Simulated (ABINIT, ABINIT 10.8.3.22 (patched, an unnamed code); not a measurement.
**Ca2Pb (Fm-3m): G0W0 on several meshes in ABINIT**

How does the mesh move the gap of Ca2Pb (Fm-3m)?

Program: ABINIT 10.8.3.22 (patched build). Level of theory: LDA and many-body steps on it, plane waves. Results are calculated unless marked as measured.

### 1. The structure

It takes space group Fm-3m (No. 225, cubic). Conventional cell: a = 7.603 Å, b = 7.603 Å, c = 7.603 Å, α = 90.00°, β = 90.00°, γ = 90.00°. Nearest to Ca lie 4 Pb at 3.29 Å. Pb has 8 Ca at 3.29 Å nearest. Farther neighbours are not listed.

The cell and positions are those that the Materials Project relaxed with its own functionals (PBE, PBE+U or r2SCAN), kept fixed. Spin-orbit coupling is left out unless a step names it.

### 2. Empty states on the mesh, 2×2×2 mesh, 213 bands

This step: ABINIT 10.8.3.22 (patched build); DFT, LDA, plane waves, norm-conserving pseudopotentials.

The sums over transitions need many empty states on a uniform mesh; this step solves for them.

Contents of run.abi:

```
acell 3*1.0 Angstrom
rprim 
  0.000000000000 3.801573480000 3.801573480000
  3.801573480000 0.000000000000 3.801573480000
  3.801573480000 3.801573480000 0.000000000000
ntypat 2
znucl 20 82
natom 3
typat 1 1 2
xred 
  0.750000000000 0.750000000000 0.750000000000
  0.250000000000 0.250000000000 0.250000000000
  0.000000000000 0.000000000000 0.000000000000
pp_dirpath "pseudos"
pseudos "Ca.upf, Pb.upf"
ecut 30
ngkpt 2 2 2
nshiftk 1
shiftk 0 0 0
kptopt 1
chksymbreak 0
iscf -2
irdden 1
istwfk *1
nband 213
nbdbuf 18
tolwfr 1e-09
nstep 60
prtvol 0
indata_prefix "in"
outdata_prefix "out"
tmpdata_prefix "tmp"
```

Command:

```bash
abinit run.abi > log
```

Numbers of over 12 decimals in the logs are rounded to 6 here.

Log:

```text
.Version 10.8.3.22 of ABINIT. v10.8.2 released Aug 2026.

 Symmetries : space group Fm -3 m (#225); Bravais cF (face-center cubic)
[... echo of the input left out ...]
== DATASET  1 ==================================================================
-   mpi_nproc: 1, omp_nthreads: -1 (-1 if OMP is not activated)

--- !DatasetInfo
iteration_state: {dtset: 1, }
dimensions: {natom: 3, nkpt: 3, mband: 213, nsppol: 1, nspinor: 1, nspden: 1, mpw: 5817, }
cutoff_energies: {ecut:  30.0, pawecutdg:  -1.0, }
[...]
2.76655    2.79343    2.83300    2.83300    2.83300    2.86492    2.86492    2.89714
   2.89714    2.89714    2.89780    2.94059    2.94060    2.94060    3.00126    3.00137
   3.00227    3.01073    3.01082    3.01323    3.03972
 prteigrs : prtvol=0 or 1, do not print more k-points.

== END DATASET(S) ==============================================================
================================================================================

 -outvars: echo values of variables after computation  --------
            nband         213
             nkpt           3
          spgroup         225
 [... the other variables as echoed above ...]

 Calculation completed.
```

Elapsed: 2.9 min, on 1 MPI rank of Arm Neoverse V1, shared host; peak memory 0.14 GiB.

Numbers from this step:

| Item | Value |
| --- | --- |
| gap | 0.6721 eV |
| k of the valence top | 0.5, 0, 0 |
| k of the conduction bottom | 0.5, 0.5, 0 |
| least direct gap | 0.7222 eV |
| k points computed | 3 |
| lowest point of the top converged band, above the valence top | 70.6636 eV |

On this mesh the gap is 0.672 eV.

The density comes from a self-consistent run that is not shown.

### 3. Screening, 2×2×2 mesh, 89 bands, screening to 114.3 eV

The RPA dielectric matrix is built and inverted for each q.

This step: RPA screening on LDA, plane waves, norm-conserving pseudopotentials.

Edit run.abi of step 2 so:

```diff
@@ -21,10 +21,11 @@
 chksymbreak 0
-iscf -2
-irdden 1
 istwfk *1
-nband 213
-nbdbuf 18
-tolwfr 1e-09
-nstep 60
-prtvol 0
+occopt 1
+irdwfk 1
+optdriver 3
+nband 89
+ecuteps 4.2
+inclvkb 2
+awtr 1
+symchi 1
 indata_prefix "in"
```

Command:

```bash
abinit run.abi > log
```

Log:

```text
.Version 10.8.3.22 of ABINIT. v10.8.2 released Aug 2026.

 Symmetries : space group Fm -3 m (#225); Bravais cF (face-center cubic)
[... echo of the input left out ...]
== DATASET  1 ==================================================================
-   mpi_nproc: 1, omp_nthreads: -1 (-1 if OMP is not activated)

--- !DatasetInfo
iteration_state: {dtset: 1, }
dimensions: {natom: 3, nkpt: 3, mband: 89, nsppol: 1, nspinor: 1, nspden: 1, mpw: 5817, }
cutoff_energies: {ecut:  30.0, pawecutdg:  -1.0, }
electrons: {nelect:   3.40000000E+01, charge:   0.00000000E+00, occopt:   1.00000000E+00, tsmear:   1.00000000E-02, }

 SCREENING: Calculation of the susceptibility and dielectric matrices

 Based on a program developped by R.W. Godby, V. Olevano, G. Onida, and L. Reining.
 Incorporated in ABINIT by V. Olevano, G.-M. Rignanese, and M. Torrent.
.Using double precision arithmetic ; gwpc =  8

[... cell and pseudopotentials left out ...]
--------------------------------------------------------------------------------

 ==== K-mesh for the wavefunctions ====
 Number of points in the irreducible wedge :     3
[... list of points left out ...]
 Together with 48 symmetry operations and time-reversal symmetry
 yields     8 points in the full Brillouin Zone.

 ==== Q-mesh for the screening function ====
 Number of points in the irreducible wedge :     3
[... list of points left out ...]
 Together with 48 symmetry operations and time-reversal symmetry
 yields     8 points in the full Brillouin Zone.

 setmesh: FFT mesh size selected  =    36x   36x   36
          total number of points  =        46656

 vcoul_init : cutoff-mode = AUXILIARY_FUNCTION
 q-points for optical limit:   1
     1)      0.000010    0.000020    0.000030

- screening: taking advantage of time-reversal symmetry
- Maximum band index for partially occupied states nbvw = 17
- Remaining bands to be divided among processors   nbcw = 72
- Number of bands treated by each node ~72

 Number of electrons calculated from density =   34.0000; Expected =   34.0000
 average of density, n =  0.045852
 r_s =    1.7332
 omega_plasma =   20.6555 [eV]

 calculating chi0 at frequencies [eV] :
  1    0.000000E+00    0.000000E+00
  2    0.000000E+00    2.065555E+01

--------------------------------------------------------------------------------
  q-point number  1        q = ( 0.000000, 0.000000, 0.000000) [r.l.u.]
--------------------------------------------------------------------------------
[... chi0 elements left out ...]
 For q-point:  0.000010 0.000020 0.000030
  dielectric constant =  56.9014
  dielectric constant without local fields =  74.3444

  Average fulfillment of the sum rule on Im[epsilon] for q-point    1 :     57.24  [%]
[... wings left out ...]
  q-point number  2        q = ( 0.500000, 0.000000, 0.000000) [r.l.u.]
--------------------------------------------------------------------------------
[... chi0 elements left out ...]
  Average fulfillment of the sum rule on Im[epsilon] for q-point    2 :     65.66  [%]

 [... 1 further q-points ...]
```

Run time: 22 s. Hardware: 1 MPI rank; peak memory 0.31 GiB.

Numbers from this step:

| Property | Result |
| --- | --- |
| ε∞ with local fields, on this mesh, along the program's q direction | 56.90 |
| the same without local fields | 74.34 |
| plasma frequency | 20.66 eV |
| plane waves in the screening matrix | 307 |

Local fields lower ε∞ by 23 %. On a Γ-centred mesh this coarse the value itself is usually too large, while a short band sum pulls it down.

### 4. 2×2×2

The self-energy is evaluated for the states that the input lists, and the levels follow from it, in one-shot runs by the linearised quasiparticle equation.

This step: G0W0 on LDA, plane waves, norm-conserving pseudopotentials.

Edit run.abi of step 3 so:

```diff
@@ -24,8 +24,19 @@
 irdwfk 1
-optdriver 3
+optdriver 4
 nband 89
+gwcalctyp 0
+ecutsigx 30
+symsigma 1
+nkptgw 3
+kptgw 
+  0.5000000000 0.0000000000 0.0000000000
+  0.5000000000 0.5000000000 0.0000000000
+  0.0000000000 0.0000000000 0.0000000000
+bdgw 
+  16 20
+  16 19
+  15 20
 ecuteps 4.2
-inclvkb 2
-awtr 1
-symchi 1
+irdscr 1
+ppmodel 1
 indata_prefix "in"
```

Command:

```bash
abinit run.abi > log
```

Log:

```text
.Version 10.8.3.22 of ABINIT. v10.8.2 released Aug 2026.

 Symmetries : space group Fm -3 m (#225); Bravais cF (face-center cubic)
[... echo of the input left out ...]
== DATASET  1 ==================================================================
-   mpi_nproc: 1, omp_nthreads: -1 (-1 if OMP is not activated)

--- !DatasetInfo
iteration_state: {dtset: 1, }
dimensions: {natom: 3, nkpt: 3, mband: 89, nsppol: 1, nspinor: 1, nspden: 1, mpw: 5817, }
cutoff_energies: {ecut:  30.0, pawecutdg:  -1.0, }
electrons: {nelect:   3.40000000E+01, charge:   0.00000000E+00, occopt:   1.00000000E+00, tsmear:   1.00000000E-02, }

 SIGMA: Calculation of the GW corrections

 Based on a program developped by R.W. Godby, V. Olevano, G. Onida, and L. Reining.
 Incorporated in ABINIT by V. Olevano, G.-M. Rignanese, and M. Torrent.
.Using double precision arithmetic ; gwpc =  8

[... cell and pseudopotentials left out ...]
--------------------------------------------------------------------------------

 ==== K-mesh for the wavefunctions ====
 Number of points in the irreducible wedge :     3
[... list of points left out ...]
 Together with 48 symmetry operations and time-reversal symmetry
 yields     8 points in the full Brillouin Zone.

 ==== Q-mesh for screening function ====
 Number of points in the irreducible wedge :     3
[... list of points left out ...]
 Together with 48 symmetry operations and time-reversal symmetry
 yields     8 points in the full Brillouin Zone.

 vcoul_init : cutoff-mode = AUXILIARY_FUNCTION
 q-points for optical limit:   1
     1)      0.000010    0.000020    0.000030
 setmesh: FFT mesh size selected  =    50x   50x   50
          total number of points  =       125000

 Number of electrons calculated from density =   34.0000; Expected =   34.0000
 average of density, n =  0.045852
 r_s =    1.7332
 omega_plasma =   20.6555 [eV]

 === KS Band Gaps ===
  >>>> For spin  1
   Minimum direct gap =   0.7222 [eV], located at k-point      :   0.5000  0.5000  0.0000
   Fundamental gap    =   0.6721 [eV], Top of valence bands at :   0.5000  0.0000  0.0000
                                       Bottom of conduction at :   0.5000  0.5000  0.0000
 SIGMA fundamental parameters:
 PLASMON POLE MODEL  1
 number of plane-waves for SigmaX                 5817
 number of plane-waves for SigmaC and W            307
 number of plane-waves for wavefunctions          5817
 number of bands                                    89
 number of independent spin polarizations            1
 number of spinorial components                      1
 number of k-points in IBZ                           3
 number of q-points in IBZ                           3
 number of symmetry operations                      48
 number of k-points in BZ                            8
 number of q-points in BZ                            8
 number of frequencies for dSigma/dE                 9
 frequency step for dSigma/dE [eV]                0.25
 number of omega for Sigma on real axis              0
 max omega for Sigma on real axis  [eV]           0.00
 zcut for avoiding poles [eV]                     0.10

 EPSILON^-1 parameters (SCR file):
 dimension of the eps^-1 matrix on file            307
 dimension of the eps^-1 matrix used               307
 number of plane-waves for wavefunctions          5817
 number of bands                                    89
 number of q-points in IBZ                           3
 number of frequencies                               2
 number of real frequencies                          1
 number of imag frequencies                          1

 matrix elements of self-energy operator (all in [eV])

 Perturbative Calculation

--- !SelfEnergy_ee
iteration_state: {dtset: 1, }
kpoint     : [   0.500,    0.000,    0.000, ]
spin       : 1
KS_gap     :    2.080
QP_gap     :    2.738
Delta_QP_KS:    0.659
data: !SigmaeeData |
     Band     E0 <VxcDFT>   SigX SigC(E0)      Z dSigC/dE  Sig(E)    E-E0       E
       16   3.272 -10.570 -11.729   1.163   0.780  -0.282 -10.567   0.004   3.276
       17   3.272 -10.570 -11.729   1.163   0.780  -0.282 -10.567   0.004   3.276
       18   5.351  -9.165  -4.494  -3.819   0.778  -0.286  -8.503   0.662   6.014
       19   5.525 -10.666  -5.051  -4.209   0.762  -0.313  -9.595   1.071   6.596
       20   5.525 -10.666  -5.051  -4.209   0.762  -0.313  -9.595   1.071   6.596

--- !SelfEnergy_ee
iteration_state: {dtset: 1, }
kpoint     : [   0.500,    0.500,    0.000, ]
spin       : 1
KS_gap     :    0.722
QP_gap     :    1.502
Delta_QP_KS:    0.780
data: !SigmaeeData |
     Band     E0 <VxcDFT>   SigX SigC(E0)      Z dSigC/dE  Sig(E)    E-E0       E
       16   3.222  -9.967 -11.595   1.325   0.782  -0.278 -10.204  -0.238   2.984
[...]
--- !SelfEnergy_ee
iteration_state: {dtset: 1, }
kpoint     : [   0.000,    0.000,    0.000, ]
spin       : 1
KS_gap     :    1.100
QP_gap     :    1.473
Delta_QP_KS:    0.372
data: !SigmaeeData |
     Band     E0 <VxcDFT>   SigX SigC(E0)      Z dSigC/dE  Sig(E)    E-E0       E
[...]
18   4.156  -8.714  -4.718  -3.383   0.792  -0.263  -8.229   0.485   4.641
       19   5.088 -11.732  -5.682  -4.292   0.757  -0.321 -10.401   1.332   6.420
       20   5.088 -11.732  -5.682  -4.292   0.757  -0.321 -10.401   1.332   6.420

 New Fermi energy :        1.426165E-01 Ha ,    3.880793E+00 eV

 === QP Band Gaps ===
  >>>> For spin  1
   Minimum direct gap =   1.4728 [eV], located at k-point      :   0.0000  0.0000  0.0000
   Fundamental gap    =   1.2105 [eV], Top of valence bands at :   0.5000  0.0000  0.0000
                                       Bottom of conduction at :   0.5000  0.5000  0.0000

== END DATASET(S) ==============================================================
================================================================================

 -outvars: echo values of variables after computation  --------
           etotal      0.0000000000E+00
            nband          89
             nkpt           3
          spgroup         225
 [... the other variables as echoed above ...]

 Calculation completed.
```

Wall time 27 s (1 MPI rank); peak memory 0.34 GiB.

This step gave:

```
G0W0 gap on the points computed              : 1.21 eV
starting gap on the mesh                     : 0.6721 eV
k of the valence top                         : 0.5, 0, 0
k of the conduction bottom                   : 0.5, 0.5, 0
Z at the valence top                         : 0.78
Z at the conduction bottom                   : 0.786
least direct G0W0 gap on the computed points : 1.473 eV
```

The gap on the mesh goes from 0.67 eV to 1.21 eV, a correction of +0.54 eV.

### 5. Empty states on the mesh, 4×4×4 mesh, 97 bands

This step: DFT, LDA, plane waves, norm-conserving pseudopotentials.

Contents of run.abi:

```
acell 3*1.0 Angstrom
rprim 
  0.000000000000 3.801573480000 3.801573480000
  3.801573480000 0.000000000000 3.801573480000
  3.801573480000 3.801573480000 0.000000000000
ntypat 2
znucl 20 82
natom 3
typat 1 1 2
xred 
  0.750000000000 0.750000000000 0.750000000000
  0.250000000000 0.250000000000 0.250000000000
  0.000000000000 0.000000000000 0.000000000000
pp_dirpath "pseudos"
pseudos "Ca.upf, Pb.upf"
ecut 30
ngkpt 4 4 4
nshiftk 1
shiftk 0 0 0
kptopt 1
chksymbreak 0
iscf -2
irdden 1
istwfk *1
nband 97
nbdbuf 8
tolwfr 1e-09
nstep 60
prtvol 0
indata_prefix "in"
outdata_prefix "out"
tmpdata_prefix "tmp"
```

Command:

```bash
abinit run.abi > log
```

Log:

```text
.Version 10.8.3.22 of ABINIT. v10.8.2 released Aug 2026.

 Symmetries : space group Fm -3 m (#225); Bravais cF (face-center cubic)
[... echo of the input left out ...]
== DATASET  1 ==================================================================
-   mpi_nproc: 1, omp_nthreads: -1 (-1 if OMP is not activated)

--- !DatasetInfo
iteration_state: {dtset: 1, }
dimensions: {natom: 3, nkpt: 8, mband: 97, nsppol: 1, nspinor: 1, nspden: 1, mpw: 5855, }
cutoff_energies: {ecut:  30.0, pawecutdg:  -1.0, }
[...]
1.29186    1.35379    1.42684    1.42684    1.42684    1.47258    1.47258    1.47258
   1.55188    1.55188    1.57461    1.57461    1.57461    1.59073    1.65822    1.65823
   1.65831
 prteigrs : prtvol=0 or 1, do not print more k-points.

== END DATASET(S) ==============================================================
================================================================================

 -outvars: echo values of variables after computation  --------
            nband          97
             nkpt           8
          spgroup         225
 [... the other variables as echoed above ...]

 Calculation completed.
```

Run time: 2.6 min. Hardware: 1 MPI rank; peak memory 0.15 GiB.

This step gave:

| Item | Value |
| --- | --- |
| gap | 0.6721 eV |
| k of the valence top | 0.5, 0, 0 |
| k of the conduction bottom | 0.5, 0.5, 0 |
| least direct gap | 0.7222 eV |
| k points computed | 8 |
| lowest point of the top converged band, above the valence top | 36.30 eV |

On this mesh the gap is 0.672 eV.

### 6. Screening, 4×4×4 mesh, 89 bands, screening to 114.3 eV

This step: RPA screening on LDA, plane waves, norm-conserving pseudopotentials.

Edit run.abi of step 5 so:

```diff
@@ -21,10 +21,11 @@
 chksymbreak 0
-iscf -2
-irdden 1
 istwfk *1
-nband 97
-nbdbuf 8
-tolwfr 1e-09
-nstep 60
-prtvol 0
+occopt 1
+irdwfk 1
+optdriver 3
+nband 89
+ecuteps 4.2
+inclvkb 2
+awtr 1
+symchi 1
 indata_prefix "in"
```

Command:

```bash
abinit run.abi > log
```

Log:

```text
.Version 10.8.3.22 of ABINIT. v10.8.2 released Aug 2026.

 Symmetries : space group Fm -3 m (#225); Bravais cF (face-center cubic)
[... echo of the input left out ...]
== DATASET  1 ==================================================================
-   mpi_nproc: 1, omp_nthreads: -1 (-1 if OMP is not activated)

--- !DatasetInfo
iteration_state: {dtset: 1, }
dimensions: {natom: 3, nkpt: 8, mband: 89, nsppol: 1, nspinor: 1, nspden: 1, mpw: 5855, }
cutoff_energies: {ecut:  30.0, pawecutdg:  -1.0, }
electrons: {nelect:   3.40000000E+01, charge:   0.00000000E+00, occopt:   1.00000000E+00, tsmear:   1.00000000E-02, }

 SCREENING: Calculation of the susceptibility and dielectric matrices

 Based on a program developped by R.W. Godby, V. Olevano, G. Onida, and L. Reining.
 Incorporated in ABINIT by V. Olevano, G.-M. Rignanese, and M. Torrent.
.Using double precision arithmetic ; gwpc =  8

[... cell and pseudopotentials left out ...]
--------------------------------------------------------------------------------

 ==== K-mesh for the wavefunctions ====
 Number of points in the irreducible wedge :     8
[... list of points left out ...]
 Together with 48 symmetry operations and time-reversal symmetry
 yields    64 points in the full Brillouin Zone.

 ==== Q-mesh for the screening function ====
 Number of points in the irreducible wedge :     8
[... list of points left out ...]
 Together with 48 symmetry operations and time-reversal symmetry
 yields    64 points in the full Brillouin Zone.

 setmesh: FFT mesh size selected  =    36x   36x   36
          total number of points  =        46656

 vcoul_init : cutoff-mode = AUXILIARY_FUNCTION
 q-points for optical limit:   1
     1)      0.000010    0.000020    0.000030

- screening: taking advantage of time-reversal symmetry
- Maximum band index for partially occupied states nbvw = 17
- Remaining bands to be divided among processors   nbcw = 72
- Number of bands treated by each node ~72

 Number of electrons calculated from density =   34.0000; Expected =   34.0000
 average of density, n =  0.045852
 r_s =    1.7332
 omega_plasma =   20.6555 [eV]

 calculating chi0 at frequencies [eV] :
  1    0.000000E+00    0.000000E+00
  2    0.000000E+00    2.065555E+01

--------------------------------------------------------------------------------
  q-point number  1        q = ( 0.000000, 0.000000, 0.000000) [r.l.u.]
--------------------------------------------------------------------------------
[... chi0 elements left out ...]
 For q-point:  0.000010 0.000020 0.000030
  dielectric constant =  17.6875
  dielectric constant without local fields =  21.9039

  Average fulfillment of the sum rule on Im[epsilon] for q-point    1 :     57.72  [%]
[... wings left out ...]
  q-point number  2        q = ( 0.250000, 0.000000, 0.000000) [r.l.u.]
--------------------------------------------------------------------------------
[... chi0 elements left out ...]
  Average fulfillment of the sum rule on Im[epsilon] for q-point    2 :     72.52  [%]

 [... 6 further q-points ...]
```

The job ended after 3.5 min (1 MPI rank; peak memory 0.68 GiB).

This step gave:

```yaml
eps_infinity_with_local_fields_on_this_mesh_along_the_program_s_q_direction: 17.69
the_same_without_local_fields: 21.90
plasma_frequency: 20.66 eV
plane_waves_in_the_screening_matrix: 307
```

(Continued in part 2 of 2.)

[Paths, hosts, dates, memory and timing lines, banners, echoed tables and standing remarks are left out of the program output.]

[Logs are printed without paths, hosts, clocks, repeated set-up lines and the standing remarks that a program may print on its own settings, such as how far it seeks lower states.]

[Runs of the session that timed out or met a known fault of the program may be left out.]

[Hosts, paths, dates, database ids (printed as entryN), source tags and the programs' standing remarks are cut or masked in the printed files.]

[G0W0 gaps are taken among the corrected bands and points alone; a level outside them can change the order at an edge.]

[Where the unnamed code stands beside ABINIT at settings called matched, ABINIT's density can come from a denser mesh and the files from another edition; pairs whose starting gaps differed by over 0.03 eV were left out, so agreement reads better than it is.]
